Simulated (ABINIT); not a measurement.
Two runs on Diamond (Fd-3m, 2 atoms a cell).

Symmetry: Fd-3m, No. 227, cubic system. Conventional cell: a = 3.567 Å, b = 3.567 Å, c = 3.567 Å, α = 90.00°, β = 90.00°, γ = 90.00°. Nearest to C lie 4 C at 1.54 Å.

```xyz
2
Lattice="0.0000 1.7834 1.7834 1.7834 0.0000 1.7834 1.7834 1.7834 0.0000" Properties=species:S:1:pos:R:3 pbc="T T T"
C     0.0000    0.0000    0.0000
C     0.8917    0.8917    0.8917
```

The cell and positions come from the Crystallography Open Database and are kept as given unless a step says otherwise.

The first (ABINIT, G0W0 on LDA, norm-conserving files, 8×8×8 mesh, 66 bands, screening to 244.9 eV, Godby-Needs plasmon pole) moved the gap on the mesh from 4.14 eV to 5.62 eV.

What gap does the second give (ABINIT, G0W0 on LDA, norm-conserving files, 8×8×8 mesh, 66 bands, screening to 244.9 eV, contour deformation)?

5.64 eV, that is +0.03 eV from the first. These two treatments agree here; that need not hold for other pole counts or grids.

Wall times in the study that this comes from, which may hold more runs than are used here (ABINIT, LDA, C, 2 atoms, cutoff 37 Ha), all on 8 MPI ranks of Arm Neoverse N1, shared host:

| run | k-mesh | bands | screening cutoff | frequencies | wall time |
| --- | --- | --- | --- | --- | --- |
| SCF | 10×10×10 | – | – | – | 3.5 s |
| states at fixed density | 8×8×8 | 74 | – | – | 8.1 s |
| screening | 8×8×8 | 66 | 9 Ha | plasmon pole | 77 s |
| G0W0 self-energy | 8×8×8 | 66 | 9 Ha | plasmon pole | 9.4 min |
| screening | 8×8×8 | 66 | 9 Ha | – | 1.8 min |
| G0W0 self-energy | 8×8×8 | 66 | 9 Ha | contour deformation | 6.7 min |

Each time is that of one step. Some steps read the files of earlier runs, which need not all be listed here.

[Paths, hosts, dates, memory and timing lines, banners, echoed tables and standing remarks are left out of the program output.]

[Logs are printed without paths, hosts, clocks, repeated set-up lines and the standing remarks that a program may print on its own settings, such as how far it seeks lower states.]

[Runs of the session that timed out or met a known fault of the program may be left out.]

[Hosts, paths, dates, database ids (printed as entryN), source tags and the programs' standing remarks are cut or masked in the printed files.]

[G0W0 gaps are taken among the corrected bands and points alone; a level outside them can change the order at an edge.]

[Where the unnamed code stands beside ABINIT at settings called matched, ABINIT's density can come from a denser mesh and the files from another edition; pairs whose starting gaps differed by over 0.03 eV were left out, so agreement reads better than it is.]
